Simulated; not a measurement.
# Pulling apart: apex to apex contact, between Pd (111) faces with pyramids, part 3 of 6

When does the contact break, and what does it conduct before?

The experiment to be reproduced. The histogram of clean palladium break junctions peaks at about 1.8 G0 for a one-atom contact (Csonka et al., Phys. Rev. Lett. (2004), arXiv:cond-mat/0404538).

DFT PBE, plane waves, PAW; relaxation of a junction, electrodes held but for their tips (the session's first sound run).

So far, conductance of the junction (G₀): step 3 (transmission, displacement -1 Å) 2.55.

## (5) Transmission, displacement -0.7 Å

This step: DFT PBE, plane waves, PAW; transmission of a junction between electrodes.

The transmission is computed for this geometry in the same way.

Input file input.yaml:

```yaml
crystal:
  lattice:
    - [8.3580021536, 0.0, 0.0]
    - [4.1790010768, 7.2382421899, 0.0]
    - [0.0, 0.0, 21.9617747831]
  atoms:
    - { symbol: Pd, position: [0.722222222, 0.722222222, -1.0e-10] }
    - { symbol: Pd, position: [0.722222222, 0.055555556, -1.0e-10] }
    - { symbol: Pd, position: [0.722222222, 0.388888889, -1.0e-10] }
    - { symbol: Pd, position: [0.055555556, 0.722222222, -1.0e-10] }
    - { symbol: Pd, position: [0.0555555557, 0.0555555557, -1.0e-10] }
    - { symbol: Pd, position: [0.0555555557, 0.3888888887, -1.0e-10] }
    - { symbol: Pd, position: [0.388888889, 0.722222222, -1.0e-10] }
    - { symbol: Pd, position: [0.3888888887, 0.0555555557, -1.0e-10] }
    - { symbol: Pd, position: [0.388888889, 0.388888889, -1.0e-10] }
    - { symbol: Pd, position: [0.8333333333, 0.8333333333, 0.1035781524] }
    - { symbol: Pd, position: [0.833333333, 0.166666667, 0.1035781524] }
    - { symbol: Pd, position: [0.833333333, 0.5, 0.1035781524] }
    - { symbol: Pd, position: [0.166666667, 0.833333333, 0.1035781524] }
    - { symbol: Pd, position: [0.1666666667, 0.1666666667, 0.1035781524] }
    - { symbol: Pd, position: [0.166666667, 0.5, 0.1035781524] }
    - { symbol: Pd, position: [0.5, 0.833333333, 0.1035781524] }
    - { symbol: Pd, position: [0.5, 0.166666667, 0.1035781524] }
    - { symbol: Pd, position: [0.5, 0.5, 0.1035781524] }
    - { symbol: Pd, position: [0.9444444443, 0.9444444443, 0.2071563049] }
    - { symbol: Pd, position: [0.944444444, 0.277777778, 0.2071563049] }
    - { symbol: Pd, position: [0.9444444443, 0.6111111113, 0.2071563049] }
    - { symbol: Pd, position: [0.277777778, 0.944444444, 0.2071563049] }
    - { symbol: Pd, position: [0.277777778, 0.277777778, 0.2071563049] }
    - { symbol: Pd, position: [0.277777778, 0.611111111, 0.2071563049] }
    - { symbol: Pd, position: [0.6111111113, 0.9444444443, 0.2071563049] }
    - { symbol: Pd, position: [0.611111111, 0.277777778, 0.2071563049] }
    - { symbol: Pd, position: [0.611111111, 0.611111111, 0.2071563049] }
    - { symbol: Pd, position: [0.386535936, 0.386535936, 0.304218236] }
    - { symbol: Pd, position: [0.726928128, 0.386535936, 0.304218236] }
    - { symbol: Pd, position: [0.386535936, 0.726928128, 0.304218236] }
    - { symbol: Pd, position: [0.5, 0.5, 0.3933020242] }
    - { symbol: Pd, position: [0.5, 0.5, 0.5031198235] }
    - { symbol: Pd, position: [0.613464064, 0.613464064, 0.5922036117] }
    - { symbol: Pd, position: [0.273071872, 0.613464064, 0.5922036117] }
    - { symbol: Pd, position: [0.613464064, 0.273071872, 0.5922036117] }
    - { symbol: Pd, position: [0.388888889, 0.388888889, 0.6892655429] }
    - { symbol: Pd, position: [0.388888889, 0.722222222, 0.6892655429] }
    - { symbol: Pd, position: [0.3888888887, 0.0555555557, 0.6892655429] }
    - { symbol: Pd, position: [0.722222222, 0.388888889, 0.6892655429] }
    - { symbol: Pd, position: [0.722222222, 0.722222222, 0.6892655429] }
    - { symbol: Pd, position: [0.722222222, 0.055555556, 0.6892655429] }
    - { symbol: Pd, position: [0.0555555557, 0.3888888887, 0.6892655429] }
    - { symbol: Pd, position: [0.055555556, 0.722222222, 0.6892655429] }
    - { symbol: Pd, position: [0.0555555557, 0.0555555557, 0.6892655429] }
    - { symbol: Pd, position: [0.5, 0.5, 0.7928436954] }
    - { symbol: Pd, position: [0.5, 0.833333333, 0.7928436954] }
    - { symbol: Pd, position: [0.5, 0.166666667, 0.7928436954] }
    - { symbol: Pd, position: [0.833333333, 0.5, 0.7928436954] }
    - { symbol: Pd, position: [0.8333333333, 0.8333333333, 0.7928436954] }
    - { symbol: Pd, position: [0.833333333, 0.166666667, 0.7928436954] }
    - { symbol: Pd, position: [0.166666667, 0.5, 0.7928436954] }
    - { symbol: Pd, position: [0.166666667, 0.833333333, 0.7928436954] }
    - { symbol: Pd, position: [0.1666666667, 0.1666666667, 0.7928436954] }
    - { symbol: Pd, position: [0.611111111, 0.611111111, 0.8964218479] }
    - { symbol: Pd, position: [0.6111111113, 0.9444444443, 0.8964218479] }
    - { symbol: Pd, position: [0.611111111, 0.277777778, 0.8964218479] }
    - { symbol: Pd, position: [0.9444444443, 0.6111111113, 0.8964218479] }
    - { symbol: Pd, position: [0.9444444443, 0.9444444443, 0.8964218479] }
    - { symbol: Pd, position: [0.944444444, 0.277777778, 0.8964218479] }
    - { symbol: Pd, position: [0.277777778, 0.611111111, 0.8964218479] }
    - { symbol: Pd, position: [0.277777778, 0.944444444, 0.8964218479] }
    - { symbol: Pd, position: [0.277777778, 0.277777778, 0.8964218479] }
kpoints:
  mp_grid: { grid: [4, 4, 1] }
scf:
  occupations: { method: fermi_dirac, width: 0.1 }
hamiltonian:
  xc: pbe
output:
  transmission:
    leads: [[53, 0]]
    e_range: [-0.28, 0.28]
    de: 0.035
    kmesh: [4, 4]
  write_potential: true
  write_density: true
  volumetric_format: npy
```

Command:

```
$ dft run input.yaml --threads 8 --pin off --max-ram 20480MiB --backend cpu --events-out ev --progress --plain --runs-dir out
```

Numbers of over 12 decimals in the logs are rounded to 6 here.

The program printed:

```text
[...]
Crystal: 62 atoms, lattice volume = 1328.627 Å³
Basis set: ecut = 420 eV, 25873 PW (Γ)
Bands: 670, of which v1, the nominal top of the filled ones, is band 558 counted from 1 (557 counted from 0)
Symmetry: 12 space group operations
[...]
k-points: 4 of 16
[...]
SCF iter   1: F=—  HF=-432303.644640 eV  |F-HF|=—  |Δ(HF+E_count)|=         —  Δρ=1.73e-2  dr2=6.22e1  ethr=1.77e-3  ⟨swp⟩=6.0  Hψ=8950  notcnv=0  defer=236
[...]
SCF iter  13: F=-432303.177348 eV  HF=-432303.177348 eV  |F-HF|=2.67e-8  |Δ(HF+E_count)|=   3.96e-9  Δρ=8.98e-7  dr2=2.79e-8  ethr=8.96e-12  ⟨swp⟩=2.0  Hψ=4741  notcnv=0
SCF 1 converged in 13 iterations: F = -432303.177348 eV  dr2 = 2.79e-8
[...]
transmission: 18 of 144 steps passed
transmission: 32 of 144 steps passed
[...]
transmission: 144 of 144 steps passed
[...]
SCF converged after 13 iterations
Free energy (F): -432303.177348 eV
[...]
Internal energy: -432299.063747 eV  (E = F + TS)
E sigma→0 (E₀):  -432301.120547 eV
Entropy (-TS):   -4.113600 eV (-66.348 meV/atom)
Fermi energy:    12.027920 eV
[...]
--- Band table (eV) ---
  k-point 0: bands = [... 554 lower, 11.7518, 11.7562, 11.7562, 11.7946, 11.7946, 11.8136, 11.8136, 11.8358, ... 108 higher]
  k-point 1: bands = [... 554 lower, 11.9291, 11.9341, 11.9411, 11.9559, 11.9643, 11.9894, 11.9924, 12.0064, ... 108 higher]
  k-point 2: bands = [... 554 lower, 11.9946, 12.0373, 12.0449, 12.0645, 12.0738, 12.0827, 12.0969, 12.0977, ... 108 higher]
  k-point 3: bands = [... 554 lower, 11.9684, 11.9932, 12.0141, 12.0407, 12.0466, 12.0508, 12.0586, 12.0773, ... 108 higher]
--- Transmission ---
  basis      : 517 plane waves across, 36 finite elements along
  points     : 4, standing for a mesh of 4 x 4
[...]
filled         : 43.8 meV over the level at which it is neutral
    channels       : 1.056250e1 a spin
[...]
junction   : crystal 0 to crystal 0, -0.44 to 19.25 Å
    transmission   : 2.691617e0 a spin
[...]
resistance     : 2.2940e-3 Ω µm² beyond half of each lead's own
```

Wall time 16 min (8 threads of Arm Neoverse V2, shared host); peak memory 13 GiB.

Numbers from this step:

```
energy at zero smearing                                      : -432301.1205 eV
transmission at the energy nearest the Fermi level, one spin : 2.692
step of the lead's Hamiltonian                               : 58.1 meV
conductance of the junction                                  : 2.616 G₀
conductance of the bulk lead, a 3×3 cell, mean over the mesh : 11.44 G₀
```

Transmission, one spin against energy, zero at the Fermi level:

| energy (eV) | transmission, one spin |
| --- | --- |
| -0.280 | 2.59 |
| -0.245 | 2.67 |
| -0.210 | 2.55 |
| -0.175 | 2.77 |
| -0.140 | 2.77 |
| -0.105 | 2.79 |
| -0.070 | 2.55 |
| -0.035 | 2.49 |
| 0.000 | 2.69 |
| 0.035 | 2.61 |
| 0.070 | 2.66 |
| 0.105 | 2.66 |
| 0.140 | 2.42 |
| 0.175 | 1.89 |
| 0.210 | 1.94 |
| 0.245 | 1.45 |
| 0.280 | 1.19 |

The conductance is 2.62 G₀. The conductance is 1.0 times that of the last run that gave one. The lead's Hamiltonian steps by 58.1 meV, which the program calls too much for a lead. The largest term of the program's error estimate is 25 %, from the steps of its leads' Hamiltonians or their offsets.

## (6) Relaxing the junction, displacement -0.4 Å

This step: DFT PBE, plane waves, PAW; relaxation of a junction, electrodes held but for their tips.

The electrodes are moved to a displacement of -0.4 Å, starting from the last relaxed geometry, with the added length put in thirds behind each tip atom and into one gap between the tips; the free atoms then relax.

The cell differs from the one that the last finished run ended in (c 21.962 → 22.262 Å).

Input file input.yaml:

```yaml
crystal:
  lattice:
    - [8.3580021536, 0.0, 0.0]
    - [4.1790010768, 7.2382421899, 0.0]
    - [0.0, 0.0, 22.2617747831]
  atoms:
    - { symbol: Pd, position: [0.722222222, 0.722222222, 0.0] }
    - { symbol: Pd, position: [0.722222222, 0.055555556, 0.0] }
    - { symbol: Pd, position: [0.722222222, 0.388888889, 0.0] }
    - { symbol: Pd, position: [0.055555556, 0.722222222, 0.0] }
    - { symbol: Pd, position: [0.055555556, 0.055555556, 0.0] }
    - { symbol: Pd, position: [0.055555556, 0.388888889, 0.0] }
    - { symbol: Pd, position: [0.388888889, 0.722222222, 0.0] }
    - { symbol: Pd, position: [0.388888889, 0.055555556, 0.0] }
    - { symbol: Pd, position: [0.388888889, 0.388888889, 0.0] }
    - { symbol: Pd, position: [0.833333333, 0.833333333, 0.102182332] }
    - { symbol: Pd, position: [0.833333333, 0.166666667, 0.102182332] }
    - { symbol: Pd, position: [0.833333333, 0.5, 0.102182332] }
    - { symbol: Pd, position: [0.166666667, 0.833333333, 0.102182332] }
    - { symbol: Pd, position: [0.166666667, 0.166666667, 0.102182332] }
    - { symbol: Pd, position: [0.166666667, 0.5, 0.102182332] }
    - { symbol: Pd, position: [0.5, 0.833333333, 0.102182332] }
    - { symbol: Pd, position: [0.5, 0.166666667, 0.102182332] }
    - { symbol: Pd, position: [0.5, 0.5, 0.102182332] }
    - { symbol: Pd, position: [0.944444444, 0.944444444, 0.204364663] }
    - { symbol: Pd, position: [0.944444444, 0.277777778, 0.204364663] }
    - { symbol: Pd, position: [0.944444444, 0.611111111, 0.204364663] }
    - { symbol: Pd, position: [0.277777778, 0.944444444, 0.204364663] }
    - { symbol: Pd, position: [0.277777778, 0.277777778, 0.204364663] }
    - { symbol: Pd, position: [0.277777778, 0.611111111, 0.204364663] }
    - { symbol: Pd, position: [0.611111111, 0.944444444, 0.204364663] }
    - { symbol: Pd, position: [0.611111111, 0.277777778, 0.204364663] }
    - { symbol: Pd, position: [0.611111111, 0.611111111, 0.204364663] }
    - { symbol: Pd, position: [0.386535936, 0.386535936, 0.300118587] }
    - { symbol: Pd, position: [0.726928128, 0.386535936, 0.300118587] }
    - { symbol: Pd, position: [0.386535936, 0.726928128, 0.300118587] }
    - { symbol: Pd, position: [0.5, 0.5, 0.392493885] }
    - { symbol: Pd, position: [0.5, 0.5, 0.505323783] }
    - { symbol: Pd, position: [0.613464064, 0.613464064, 0.597699082] }
    - { symbol: Pd, position: [0.273071872, 0.613464064, 0.597699082] }
    - { symbol: Pd, position: [0.613464064, 0.273071872, 0.597699082] }
    - { symbol: Pd, position: [0.388888889, 0.388888889, 0.693453005] }
    - { symbol: Pd, position: [0.388888889, 0.722222222, 0.693453005] }
    - { symbol: Pd, position: [0.388888889, 0.055555556, 0.693453005] }
    - { symbol: Pd, position: [0.722222222, 0.388888889, 0.693453005] }
    - { symbol: Pd, position: [0.722222222, 0.722222222, 0.693453005] }
    - { symbol: Pd, position: [0.722222222, 0.055555556, 0.693453005] }
    - { symbol: Pd, position: [0.055555556, 0.388888889, 0.693453005] }
    - { symbol: Pd, position: [0.055555556, 0.722222222, 0.693453005] }
    - { symbol: Pd, position: [0.055555556, 0.055555556, 0.693453005] }
    - { symbol: Pd, position: [0.5, 0.5, 0.795635337] }
    - { symbol: Pd, position: [0.5, 0.833333333, 0.795635337] }
    - { symbol: Pd, position: [0.5, 0.166666667, 0.795635337] }
    - { symbol: Pd, position: [0.833333333, 0.5, 0.795635337] }
    - { symbol: Pd, position: [0.833333333, 0.833333333, 0.795635337] }
    - { symbol: Pd, position: [0.833333333, 0.166666667, 0.795635337] }
    - { symbol: Pd, position: [0.166666667, 0.5, 0.795635337] }
    - { symbol: Pd, position: [0.166666667, 0.833333333, 0.795635337] }
    - { symbol: Pd, position: [0.166666667, 0.166666667, 0.795635337] }
    - { symbol: Pd, position: [0.611111111, 0.611111111, 0.897817669] }
    - { symbol: Pd, position: [0.611111111, 0.944444444, 0.897817669] }
    - { symbol: Pd, position: [0.611111111, 0.277777778, 0.897817669] }
    - { symbol: Pd, position: [0.944444444, 0.611111111, 0.897817669] }
    - { symbol: Pd, position: [0.944444444, 0.944444444, 0.897817669] }
    - { symbol: Pd, position: [0.944444444, 0.277777778, 0.897817669] }
    - { symbol: Pd, position: [0.277777778, 0.611111111, 0.897817669] }
    - { symbol: Pd, position: [0.277777778, 0.944444444, 0.897817669] }
    - { symbol: Pd, position: [0.277777778, 0.277777778, 0.897817669] }
kpoints:
  mp_grid: { grid: [2, 2, 1] }
scf:
  occupations: { method: fermi_dirac, width: 0.1 }
hamiltonian:
  xc: pbe
relax:
  constraints:
    - { sites: [0, 1, 2, 3, 4, 5, 6, 7, 8, 9, 10, 11, 12, 13, 14, 15, 16, 17, 18, 19, 20, 21, 22, 23, 24, 25, 26, 35, 36, 37, 38, 39, 40, 41, 42, 43, 44, 45, 46, 47, 48, 49, 50, 51, 52, 53, 54, 55, 56, 57, 58, 59, 60, 61] }
  f_tol: 0.06
  max_steps: 35
basis:
  ecutwfc: "350 eV"
```

The program printed:

```text
[...]
Crystal: 62 atoms, lattice volume = 1346.776 Å³
Basis set: ecut = 350 eV, 20053 PW (Γ), exchange–correlation on 108×108×288 points (8 copies of the dense FFT grid, shifted against one another)
Bands: 670, of which v1, the nominal top of the filled ones, is band 558 counted from 1 (557 counted from 0)
Symmetry: 12 space group operations
[...]
k-points: 2 of 4
[...]
- { symbol: Pd, position: [0.055556, 0.388889, -1.6129034163366613e-10] }
    - { symbol: Pd, position: [0.388889, 0.722222, -1.6129034163366613e-10] }
    - { symbol: Pd, position: [0.388889, 0.055556, -1.6129034163366613e-10] }
[...]
- { symbol: Pd, position: [0.944444, 0.277778, 0.897818] }
    - { symbol: Pd, position: [0.277778, 0.611111, 0.897818] }
    - { symbol: Pd, position: [0.277778, 0.944444, 0.897818] }
    - { symbol: Pd, position: [0.277777778, 0.277778, 0.897818] }
[key lines of the parts left out:]
SCF converged after 8 iterations
Free energy (F): -432302.452365 eV
Fermi energy:    11.764508 eV
```

The job ended after 50 s (8 threads; peak memory 5 GiB; 6.4 min of CPU time).

Relaxation path:

| step | energy less that of the first step (eV) | largest force component (eV/Å) |
| --- | --- | --- |
| 1 | 0.0000 | 0.2613 |
| 2 | -0.0408 | 0.1485 |
| 3 | -0.0422 | 0.0092 |

Forces are held to the 12 operations that the run works with; a distortion that breaks them can't arise in this run.

The atoms that moved most (Å):

| atom | dx | dy | dz | length |
| --- | --- | --- | --- | --- |
| Pd35 | 0.000 | 0.031 | -0.028 | 0.042 |
| Pd34 | 0.027 | -0.016 | -0.028 | 0.042 |
| Pd33 | -0.027 | -0.016 | -0.028 | 0.042 |
| Pd28 | 0.027 | 0.016 | 0.028 | 0.042 |
| Pd30 | 0.000 | -0.031 | 0.028 | 0.042 |
| Pd29 | -0.027 | 0.016 | 0.028 | 0.042 |
| Pd31 | 0.000 | 0.000 | 0.014 | 0.014 |
| Pd32 | 0.000 | 0.000 | -0.014 | 0.014 |

The largest force component on a free atom ends at 0.009 eV/Å, under the limit of 0.06. 

## (7) The open system, displacement -0.4 Å

This step: DFT PBE, plane waves, PAW; transmission of a junction between electrodes.

The transmission is computed for this geometry in the same way.

Input file input.yaml:

```yaml
crystal:
  lattice:
    - [8.3580021536, 0.0, 0.0]
    - [4.1790010768, 7.2382421899, 0.0]
    - [0.0, 0.0, 22.2617747831]
  atoms:
    - { symbol: Pd, position: [0.722222222, 0.722222222, -2.0e-10] }
    - { symbol: Pd, position: [0.722222222, 0.055555556, -2.0e-10] }
    - { symbol: Pd, position: [0.722222222, 0.388888889, -2.0e-10] }
    - { symbol: Pd, position: [0.055555556, 0.722222222, -2.0e-10] }
    - { symbol: Pd, position: [0.0555555557, 0.0555555557, -2.0e-10] }
    - { symbol: Pd, position: [0.0555555557, 0.3888888887, -2.0e-10] }
    - { symbol: Pd, position: [0.388888889, 0.722222222, -2.0e-10] }
    - { symbol: Pd, position: [0.3888888887, 0.0555555557, -2.0e-10] }
    - { symbol: Pd, position: [0.388888889, 0.388888889, -2.0e-10] }
    - { symbol: Pd, position: [0.8333333333, 0.8333333333, 0.1021823318] }
    - { symbol: Pd, position: [0.833333333, 0.166666667, 0.1021823318] }
    - { symbol: Pd, position: [0.833333333, 0.5, 0.1021823318] }
    - { symbol: Pd, position: [0.166666667, 0.833333333, 0.1021823318] }
    - { symbol: Pd, position: [0.1666666667, 0.1666666667, 0.1021823318] }
    - { symbol: Pd, position: [0.166666667, 0.5, 0.1021823318] }
    - { symbol: Pd, position: [0.5, 0.833333333, 0.1021823318] }
    - { symbol: Pd, position: [0.5, 0.166666667, 0.1021823318] }
    - { symbol: Pd, position: [0.5, 0.5, 0.1021823318] }
    - { symbol: Pd, position: [0.9444444443, 0.9444444443, 0.2043646633] }
    - { symbol: Pd, position: [0.944444444, 0.277777778, 0.2043646633] }
    - { symbol: Pd, position: [0.9444444443, 0.6111111113, 0.2043646633] }
    - { symbol: Pd, position: [0.277777778, 0.944444444, 0.2043646633] }
    - { symbol: Pd, position: [0.277777778, 0.277777778, 0.2043646633] }
    - { symbol: Pd, position: [0.277777778, 0.611111111, 0.2043646633] }
    - { symbol: Pd, position: [0.6111111113, 0.9444444443, 0.2043646633] }
    - { symbol: Pd, position: [0.611111111, 0.277777778, 0.2043646633] }
    - { symbol: Pd, position: [0.611111111, 0.611111111, 0.2043646633] }
    - { symbol: Pd, position: [0.3887018143, 0.3887018143, 0.301393665] }
    - { symbol: Pd, position: [0.7225963714, 0.3887018143, 0.301393665] }
    - { symbol: Pd, position: [0.3887018143, 0.7225963714, 0.301393665] }
    - { symbol: Pd, position: [0.5, 0.5, 0.3931048864] }
    - { symbol: Pd, position: [0.5, 0.5, 0.5047127823] }
    - { symbol: Pd, position: [0.6112981857, 0.6112981857, 0.5964240037] }
    - { symbol: Pd, position: [0.2774036286, 0.6112981857, 0.5964240037] }
    - { symbol: Pd, position: [0.6112981857, 0.2774036286, 0.5964240037] }
    - { symbol: Pd, position: [0.388888889, 0.388888889, 0.6934530053] }
    - { symbol: Pd, position: [0.388888889, 0.722222222, 0.6934530053] }
    - { symbol: Pd, position: [0.3888888887, 0.0555555557, 0.6934530053] }
    - { symbol: Pd, position: [0.722222222, 0.388888889, 0.6934530053] }
    - { symbol: Pd, position: [0.722222222, 0.722222222, 0.6934530053] }
    - { symbol: Pd, position: [0.722222222, 0.055555556, 0.6934530053] }
    - { symbol: Pd, position: [0.0555555557, 0.3888888887, 0.6934530053] }
    - { symbol: Pd, position: [0.055555556, 0.722222222, 0.6934530053] }
    - { symbol: Pd, position: [0.0555555557, 0.0555555557, 0.6934530053] }
    - { symbol: Pd, position: [0.5, 0.5, 0.7956353368] }
    - { symbol: Pd, position: [0.5, 0.833333333, 0.7956353368] }
    - { symbol: Pd, position: [0.5, 0.166666667, 0.7956353368] }
    - { symbol: Pd, position: [0.833333333, 0.5, 0.7956353368] }
    - { symbol: Pd, position: [0.8333333333, 0.8333333333, 0.7956353368] }
    - { symbol: Pd, position: [0.833333333, 0.166666667, 0.7956353368] }
    - { symbol: Pd, position: [0.166666667, 0.5, 0.7956353368] }
    - { symbol: Pd, position: [0.166666667, 0.833333333, 0.7956353368] }
    - { symbol: Pd, position: [0.1666666667, 0.1666666667, 0.7956353368] }
    - { symbol: Pd, position: [0.611111111, 0.611111111, 0.8978176688] }
    - { symbol: Pd, position: [0.6111111113, 0.9444444443, 0.8978176688] }
    - { symbol: Pd, position: [0.611111111, 0.277777778, 0.8978176688] }
    - { symbol: Pd, position: [0.9444444443, 0.6111111113, 0.8978176688] }
    - { symbol: Pd, position: [0.9444444443, 0.9444444443, 0.8978176688] }
    - { symbol: Pd, position: [0.944444444, 0.277777778, 0.8978176688] }
    - { symbol: Pd, position: [0.277777778, 0.611111111, 0.8978176688] }
    - { symbol: Pd, position: [0.277777778, 0.944444444, 0.8978176688] }
    - { symbol: Pd, position: [0.277777778, 0.277777778, 0.8978176688] }
kpoints:
  mp_grid: { grid: [4, 4, 1] }
scf:
  occupations: { method: fermi_dirac, width: 0.1 }
hamiltonian:
  xc: pbe
output:
  transmission:
    leads: [[53, 0]]
    e_range: [-0.28, 0.28]
    de: 0.035
    kmesh: [4, 4]
  write_potential: true
  write_density: true
  volumetric_format: npy
```

The program printed:

```text
[...]
Crystal: 62 atoms, lattice volume = 1346.776 Å³
Basis set: ecut = 420 eV, 26259 PW (Γ)
Bands: 670, of which v1, the nominal top of the filled ones, is band 558 counted from 1 (557 counted from 0)
Symmetry: 12 space group operations
[...]
k-points: 4 of 16
[...]
--- Transmission ---
  basis      : 517 plane waves across, 37 finite elements along
  points     : 4, standing for a mesh of 4 x 4
[...]
filled         : 44.7 meV over the level at which it is neutral
    channels       : 1.056250e1 a spin
[...]
junction   : crystal 0 to crystal 0, -0.44 to 19.55 Å
    transmission   : 2.449798e0 a spin
[...]
resistance     : 2.5308e-3 Ω µm² beyond half of each lead's own
[key lines of the parts left out:]
SCF converged after 13 iterations
Free energy (F): -432303.196973 eV
Fermi energy:    11.789270 eV
```

Wall time 17 min (8 threads); peak memory 13 GiB.

The conductance is 2.42 G₀. The conductance is 0.93 times that of the last run that gave one. The lead's Hamiltonian steps by 58.1 meV, which the program calls too much for a lead. The largest term of the program's error estimate is 50 %, from band edges of the leads and from resonances.

(Part 3 of 6 ends here.)

[Logs are printed without paths, hosts, clocks, repeated set-up lines and the standing remarks that a program may print on its own settings, such as how far it seeks lower states.]

[Hosts, paths, dates, database ids (printed as entryN), source tags and the programs' standing remarks are cut or masked in the printed files.]
